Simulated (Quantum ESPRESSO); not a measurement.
# Bands by layer and vacuum level of bilayer T-CdCl2, part 2 of 5

Aim: the bands that angle-resolved photoemission would see on bilayer T-CdCl2, and the vacuum level. Spin–orbit coupling is left out of the bands unless a step names it.

Quantum ESPRESSO 7.5; DFT, PBEsol, plane waves, ultrasoft GBRV pseudopotentials, scalar-relativistic.

So far, gap on the k-mesh (eV): step 2 (the crystal that the slab is cut from) 3.25.

## Step 3: Relaxing the atoms

System of this step: CdCl2. The cell holds 6 atoms: 4 Cl and 2 Cd. Cell: a = 3.850 Å, b = 3.850 Å, c = 23.730 Å, α = 90.0°, β = 90.0°, γ = 120.0°. It derives from CdCl2. How the cell was made: sheets cut from a layered crystal; 2 sheets. Regions: L1, 1 atom (1 Cl); L2, 1 atom (1 Cd); L3, 1 atom (1 Cl); rest, 3 atoms (2 Cl and 1 Cd). Vacuum lies along c.

The cut or typed positions aren't at rest, and spectra shift with geometry, so the relaxation comes first. A dispersion term is on, which sets the spacing of the sheets.

File relax.in:

```
&control
  calculation = 'relax'
  prefix = 'pes'
  outdir = './tmp'
  pseudo_dir = './pp'
  tprnfor = .true.
  nstep = 45
  forc_conv_thr = 0.00117
/
&system
  ibrav = 0
  nat = 6
  ntyp = 2
  ecutwfc = 40.0
  ecutrho = 200.0
  occupations = 'smearing'
  nbnd = 34
  smearing = 'fd'
  degauss = 0.00147
  vdw_corr = 'dft-d3'
  dftd3_version = 4
/
&electrons
  conv_thr = 3.6e-08
  mixing_beta = 0.3
  electron_maxstep = 120
  mixing_mode = 'local-TF'
/
&ions
/
ATOMIC_SPECIES
Cl 35.4500 cl_pbesol_v1.4.uspp.F.UPF
Cd 112.4140 cd_pbesol_v1.uspp.F.UPF
CELL_PARAMETERS angstrom
 3.850000000 0.000000000 0.000000000
 -1.925000000 3.334197805 0.000000000
 0.000000000 0.000000000 23.730000000
ATOMIC_POSITIONS crystal
Cl 0.000000000 0.000000000 0.683944374
Cd 0.333333333 0.666666667 0.622629583
Cl 0.666666667 0.333333333 0.561314791
Cl 0.333333333 0.666666667 0.438685209
Cd 0.666666667 0.333333333 0.377370417
Cl 0.000000000 0.000000000 0.316055626
K_POINTS automatic
6 6 1 0 0 0
```

The run is started by

```
$ OMP_NUM_THREADS=1 mpirun -n 4 pw.x -nk 4 -in relax.in > relax.out
```

Log:

```text
[banner, memory and clock lines left out]
Program PWSCF v.7.5 starts

          URL

     Message from routine setup:
     using ibrav=0 with symmetry is DISCOURAGED, use correct ibrav instead

     G-vector sticks info

     bravais-lattice index     =            0
     lattice parameter (alat)  =       7.2754  a.u.
     unit-cell volume          =    2055.6370 (a.u.)^3
     number of atoms/cell      =            6
     number of atomic types    =            2
     number of electrons       =        52.00
     number of Kohn-Sham states=           34
     kinetic-energy cutoff     =      40.0000  Ry
     charge density cutoff     =     200.0000  Ry
     scf convergence threshold =      3.6E-08
     mixing beta               =       0.3000
     number of iterations used =            8  local-TF  mixing
     energy convergence thresh.=      1.0E-04
     force convergence thresh. =      1.2E-03
     Exchange-correlation= SLA  PW   PSX  PSC
                           (   1   4  10   8   0   0   0)
     nstep                     =           45

     celldm(1)=   7.275446  celldm(2)=   0.000000  celldm(3)=   0.000000
     celldm(4)=   0.000000  celldm(5)=   0.000000  celldm(6)=   0.000000

     crystal axes: (cart. coord. in units of alat)
               a(1) = (   1.000000   0.000000   0.000000 )
               a(2) = (  -0.500000   0.866025   0.000000 )
               a(3) = (   0.000000   0.000000   6.163636 )

     reciprocal axes: (cart. coord. in units 2 pi/alat)
               b(1) = (  1.000000  0.577350 -0.000000 )
               b(2) = (  0.000000  1.154701  0.000000 )
               b(3) = (  0.000000 -0.000000  0.162242 )

     PseudoPot. # 1 for Cl read from file:
     ./pp/cl_pbesol_v1.4.uspp.F.UPF
     Pseudo is Ultrasoft + core correction, Zval =  7.0
     Generated by new atomic code, or converted to UPF format
     Using radial grid of  909 points,  6 beta functions with:
                l(1) =   0
                l(2) =   0
                l(3) =   1
                l(4) =   1
                l(5) =   2
                l(6) =   2
     Q(r) pseudized with  8 coefficients,  rinner =    1.300   1.300   1.300
                                                       1.300   1.300

     PseudoPot. # 2 for Cd read from file:
     ./pp/cd_pbesol_v1.uspp.F.UPF
     Pseudo is Ultrasoft + core correction, Zval = 12.0
     Generated by new atomic code, or converted to UPF format
     Using radial grid of  889 points,  6 beta functions with:
                l(1) =   0
                l(2) =   0
                l(3) =   1
                l(4) =   1
                l(5) =   2
                l(6) =   2
     Q(r) pseudized with  6 coefficients,  rinner =    1.000   1.000   1.000
                                                       1.000   1.000

     atomic species   valence    mass     pseudopotential
     Cl                7.00    35.45000     Cl( 1.00)
     Cd               12.00   112.41400     Cd( 1.00)

     12 Sym. Ops., with inversion, found

   Cartesian axes

     site n.     atom                  positions (alat units)
         1        Cl     tau(   1) = (   0.0000000   0.0000000   4.2155844  )
         2        Cd     tau(   2) = (  -0.0000000   0.5773503   3.8376623  )
         3        Cl     tau(   3) = (   0.5000000   0.2886751   3.4597403  )
         4        Cl     tau(   4) = (  -0.0000000   0.5773503   2.7038961  )
         5        Cd     tau(   5) = (   0.5000000   0.2886751   2.3259740  )
         6        Cl     tau(   6) = (   0.0000000   0.0000000   1.9480519  )

     DFT-D3 Dispersion Correction (3-body terms):
       Reference C6 values for interpolation:

         atom   Coordination number   C6
         Cl         0.000           184.69
         Cl         0.997           180.80
         Cd         0.000           936.38
         Cd         1.954           526.90

       Values used:

         atom   Coordination number  R0_AB[au]  C6      C8
         Cl         2.672            2.933    180.80   7543.49
         Cd         5.718            3.271    526.90  49267.81
         Cl         2.716            2.933    180.80   7543.49
         Cl         2.716            2.933    180.80   7543.49
         Cd         5.718            3.271    526.90  49267.81
         Cl         2.672            2.933    180.80   7543.49

         Molecular C6 ( Ry / a.u.^6 ) =      9872.83

     number of k points=     7  Fermi-Dirac smearing, width (Ry)=  0.0015
                       cart. coord. in units 2pi/alat
        k(    1) = (   0.0000000   0.0000000   0.0000000), wk =   0.0555556
        k(    2) = (   0.0000000   0.1924501   0.0000000), wk =   0.3333333
        k(    3) = (   0.0000000   0.3849002   0.0000000), wk =   0.3333333
        k(    4) = (   0.0000000  -0.5773503   0.0000000), wk =   0.1666667
        k(    5) = (   0.1666667   0.2886751   0.0000000), wk =   0.3333333
        k(    6) = (   0.1666667   0.4811252   0.0000000), wk =   0.6666667
        k(    7) = (   0.3333333   0.5773503   0.0000000), wk =   0.1111111

     Dense  grid:    98349 G-vectors     FFT dimensions: (  36,  36, 216)

     Smooth grid:    70423 G-vectors     FFT dimensions: (  30,  30, 192)

     Check: negative core charge=   -0.000001

     Initial potential from superposition of free atoms

     starting charge      50.9999, renormalised to      52.0000

     negative rho (up, down):  1.103E-01 0.000E+00
     Starting wfcs are   34 randomized atomic wfcs

     per-process dynamical memory:    91.2 Mb

     Self-consistent Calculation

     iteration #  1     ecut=    40.00 Ry     beta= 0.30
     Davidson diagonalization with overlap
     ethr =  1.00E-02,  avg # of iterations =  4.3

     Threshold (ethr) on eigenvalues was too large:
     Diagonalizing with lowered threshold

     Davidson diagonalization with overlap
     ethr =  1.48E-04,  avg # of iterations =  8.0

     negative rho (up, down):  1.096E-01 0.000E+00

     total energy              =    -362.33896989 Ry
     estimated scf accuracy    <       0.07804395 Ry

     iteration #  2     ecut=    40.00 Ry     beta= 0.30
     Davidson diagonalization with overlap
     ethr =  1.50E-04,  avg # of iterations =  1.0

     negative rho (up, down):  1.077E-01 0.000E+00

     total energy              =    -362.31796922 Ry
     estimated scf accuracy    <       0.04953570 Ry

     iteration #  3     ecut=    40.00 Ry     beta= 0.30
     Davidson diagonalization with overlap
     ethr =  9.53E-05,  avg # of iterations =  2.0

     negative rho (up, down):  1.079E-01 0.000E+00

     total energy              =    -362.32536473 Ry
[...]
7.0092   7.0092

     the Fermi energy is    -1.6759 ev

!    total energy              =    -362.32671535 Ry
[...]
smearing contrib. (-TS)   =       0.00000000 Ry
     internal energy E=F+TS    =    -362.32671535 Ry

     The total energy is F=E-TS. E is the sum of the following terms:
     one-electron contribution =   -1753.75588123 Ry
     hartree contribution      =     899.30837630 Ry
     xc contribution           =    -115.55398718 Ry
     ewald contribution        =     607.74343369 Ry
     DFT-D3 Dispersion         =      -0.06865693 Ry

     convergence has been achieved in  11 iterations

[...]
Forces acting on atoms (cartesian axes, Ry/au):

[...]
atom    5 type  2   force =     0.00000000    0.00000000    0.00021308
     atom    6 type  1   force =     0.00000000    0.00000000    0.00306151

     Total force =     0.004846     Total SCF correction =     0.000185
     Energy error            =      3.9E-04 Ry
     Gradient error          =      3.1E-03 Ry/Bohr

     number of scf cycles    =   5
     number of bfgs steps    =   4

     energy             old  =    -362.3263243249 Ry
     energy             new  =    -362.3267153500 Ry

     CASE: energy            _new < energy            _old

     new trust radius        =       0.0204495931 bohr
     new conv_thr            =       0.0000000009 Ry

ATOMIC_POSITIONS (crystal)
[...]
Cd               0.6666666670        0.3333333330        0.3776518057
Cl              -0.0000000000        0.0000000000        0.3179417775

     XML data file
     NEW-OLD atomic charge density approx. for the potential

     Check: negative core charge=   -0.000001

[...]
per-process dynamical memory:    96.3 Mb

     Self-consistent Calculation

[...]
Threshold (ethr) on eigenvalues was too large:
     Diagonalizing with lowered threshold

[...]
total energy              =    -362.32680564 Ry
[...]
iteration #  4     ecut=    40.00 Ry     beta= 0.30
     Davidson diagonalization with overlap
     ethr =  1.64E-09,  avg # of iterations =  2.6

[...]
total energy              =    -362.32680571 Ry
     estimated scf accuracy    <       0.00000038 Ry

     iteration #  5     ecut=    40.00 Ry     beta= 0.30
     Davidson diagonalization with overlap
     ethr =  7.27E-10,  avg # of iterations =  1.7

     negative rho (up, down):  1.057E-01 0.000E+00

     total energy              =    -362.32680572 Ry
     estimated scf accuracy    <       0.00000019 Ry

     iteration #  6     ecut=    40.00 Ry     beta= 0.30
     Davidson diagonalization with overlap
     ethr =  3.57E-10,  avg # of iterations =  1.0

     negative rho (up, down):  1.057E-01 0.000E+00

     total energy              =    -362.32680566 Ry
     estimated scf accuracy    <       0.00000013 Ry

     iteration #  7     ecut=    40.00 Ry     beta= 0.30
     Davidson diagonalization with overlap
     ethr =  2.52E-10,  avg # of iterations =  1.6

     negative rho (up, down):  1.057E-01 0.000E+00

     total energy              =    -362.32680566 Ry
     estimated scf accuracy    <       0.00000004 Ry

     iteration #  8     ecut=    40.00 Ry     beta= 0.30
     Davidson diagonalization with overlap
     ethr =  6.88E-11,  avg # of iterations =  1.6

     negative rho (up, down):  1.057E-01 0.000E+00

     total energy              =    -362.32680562 Ry
     estimated scf accuracy    <       0.00000002 Ry

     iteration #  9     ecut=    40.00 Ry     beta= 0.30
     Davidson diagonalization with overlap
     ethr =  4.25E-11,  avg # of iterations =  2.0

     negative rho (up, down):  1.057E-01 0.000E+00

     total energy              =    -362.32680562 Ry
     estimated scf accuracy    <          2.1E-09 Ry

     iteration # 10     ecut=    40.00 Ry     beta= 0.30
     Davidson diagonalization with overlap
     ethr =  4.12E-12,  avg # of iterations =  4.1

     negative rho (up, down):  1.057E-01 0.000E+00

     total energy              =    -362.32680561 Ry
     estimated scf accuracy    <          1.1E-09 Ry

     iteration # 11     ecut=    40.00 Ry     beta= 0.30
     Davidson diagonalization with overlap
     ethr =  2.18E-12,  avg # of iterations =  2.0

     negative rho (up, down):  1.057E-01 0.000E+00

     End of self-consistent calculation

          k = 0.0000 0.0000 0.0000 (  8833 PWs)   bands (ev):

[...]
5.8144   6.3851

          k = 0.0000 0.1925 0.0000 (  8795 PWs)   bands (ev):

[...]
5.5303   5.9833

          k = 0.0000 0.3849 0.0000 (  8755 PWs)   bands (ev):

[...]
6.4460   6.6627

          k = 0.0000-0.5774 0.0000 (  8792 PWs)   bands (ev):

[...]
6.8695   7.0109

          k = 0.1667 0.2887 0.0000 (  8787 PWs)   bands (ev):

[...]
5.9616   6.1779

          k = 0.1667 0.4811 0.0000 (  8781 PWs)   bands (ev):

   -15.7772 -15.7326 -15.6553 -15.6414  -8.8976  -8.8906  -8.8038  -8.7998
    -8.6289  -8.6101  -8.5550  -8.5468  -8.4922  -8.4848  -5.9928  -5.8707
    -5.1299  -4.9802  -4.4638  -4.4113  -4.0337  -3.8319  -3.0830  -2.9045
    -2.8541  -2.6646   2.4433   2.6063   4.8573   5.2354   6.1204   6.4184
     6.6116   6.9878

          k = 0.3333 0.5774 0.0000 (  8757 PWs)   bands (ev):

   -15.6946 -15.6946 -15.6401 -15.6401  -8.7745  -8.7633  -8.7606  -8.7606
    -8.5885  -8.5885  -8.5876  -8.5874  -8.5466  -8.5466  -5.9985  -5.9985
    -4.8424  -4.7828  -4.7828  -4.6880  -4.3903  -4.3903  -2.9907  -2.9206
    -2.9206  -2.8351   2.7603   2.7603   5.6864   5.8697   5.8697   6.1339
     7.0115   7.0115

     the Fermi energy is    -1.6808 ev

!    total energy              =    -362.32680561 Ry
     estimated scf accuracy    <          3.7E-10 Ry
     smearing contrib. (-TS)   =       0.00000000 Ry
     internal energy E=F+TS    =    -362.32680561 Ry

     The total energy is F=E-TS. E is the sum of the following terms:
     one-electron contribution =   -1757.61871732 Ry
     hartree contribution      =     901.24358722 Ry
     xc contribution           =    -115.56758631 Ry
     ewald contribution        =     609.68461175 Ry
     DFT-D3 Dispersion         =      -0.06870095 Ry

     convergence has been achieved in  11 iterations

     negative rho (up, down):  1.057E-01 0.000E+00

     Forces acting on atoms (cartesian axes, Ry/au):

     atom    1 type  1   force =    -0.00000000   -0.00000000   -0.00083772
     atom    2 type  2   force =     0.00000000    0.00000000   -0.00016194
     atom    3 type  1   force =    -0.00000000   -0.00000000   -0.00098939
     atom    4 type  1   force =    -0.00000000   -0.00000000    0.00098939
     atom    5 type  2   force =     0.00000000    0.00000000    0.00016194
     atom    6 type  1   force =     0.00000000    0.00000000    0.00083772

     Total force =     0.001848     Total SCF correction =     0.000090
     Energy error            =      9.0E-05 Ry
     Gradient error          =      9.9E-04 Ry/Bohr

     bfgs converged in   6 scf cycles and   5 bfgs steps
     (criteria: energy <  1.0E-04 Ry, force <  1.2E-03 Ry/Bohr)

     End of BFGS Geometry Optimization

     Final energy             =    -362.3268056088 Ry

     File ./tmp/pes.bfgs deleted, as requested
Begin final coordinates

ATOMIC_POSITIONS (crystal)
Cl               0.0000000000        0.0000000000        0.6820582225
Cd               0.3333333330        0.6666666670        0.6223481943
Cl               0.6666666670        0.3333333330        0.5631007604
Cl               0.3333333330        0.6666666670        0.4368992396
Cd               0.6666666670        0.3333333330        0.3776518057
Cl              -0.0000000000        0.0000000000        0.3179417775
End final coordinates

     XML data file, charge density, pseudopotentials, collected wavefunctions

                                        0.00s GPU  (     523 calls)
```

The job ended after 66 s (4 MPI ranks of AMD EPYC 9R45, shared host; 4.4 min of CPU time).

The steps of the relaxation:

```
step  energy less that of the first step (eV)  largest force (eV/Å)
   1                                   0.0000                0.2689
   2                                  -0.0053                0.2313
   3                                  -0.0105                0.1967
   4                                  -0.0165                0.1499
   5                                  -0.0219                0.0787
   6                                  -0.0231                0.0254
```

The atoms that moved most (Å):

```
atom     dx     dy      dz  length
 Cl6  0.000  0.000   0.045   0.045
 Cl1  0.000  0.000  -0.045   0.045
 Cl4  0.000  0.000  -0.042   0.042
 Cl3  0.000  0.000   0.042   0.042
 Cd2  0.000  0.000  -0.007   0.007
 Cd5  0.000  0.000   0.007   0.007
```

Final coordinates:

```xyz
6
Lattice="3.8500 0.0000 0.0000 -1.9250 3.3342 0.0000 0.0000 0.0000 23.7300" Properties=species:S:1:pos:R:3
Cl    0.0000    0.0000   16.1852
Cd    0.0000    2.2228   14.7683
Cl    1.9250    1.1114   13.3624
Cl    0.0000    2.2228   10.3676
Cd    1.9250    1.1114    8.9617
Cl    0.0000    0.0000    7.5448
```

This step gave:

```yaml
free_energy: -4929.7073 eV
fermi_energy: -1.681 eV
gap_on_the_k_mesh: 3.718 eV
```

The relaxation ends 3.8 meV an atom lower, with a largest force of 0.025 eV/Å.

(Part 2 of 5 ends here.)

[Logs are printed without paths, hosts, clocks, repeated set-up lines and the standing remarks that a program may print on its own settings, such as how far it seeks lower states.]

[Hosts, paths, dates, database ids (printed as entryN), source tags and the programs' standing remarks are cut or masked in the printed files.]

[Maps of the electrostatic potential energy from the unnamed code leave out the sawtooth potential of an applied field or a dipole correction, so their vacuum need not be flat; work functions include it.]
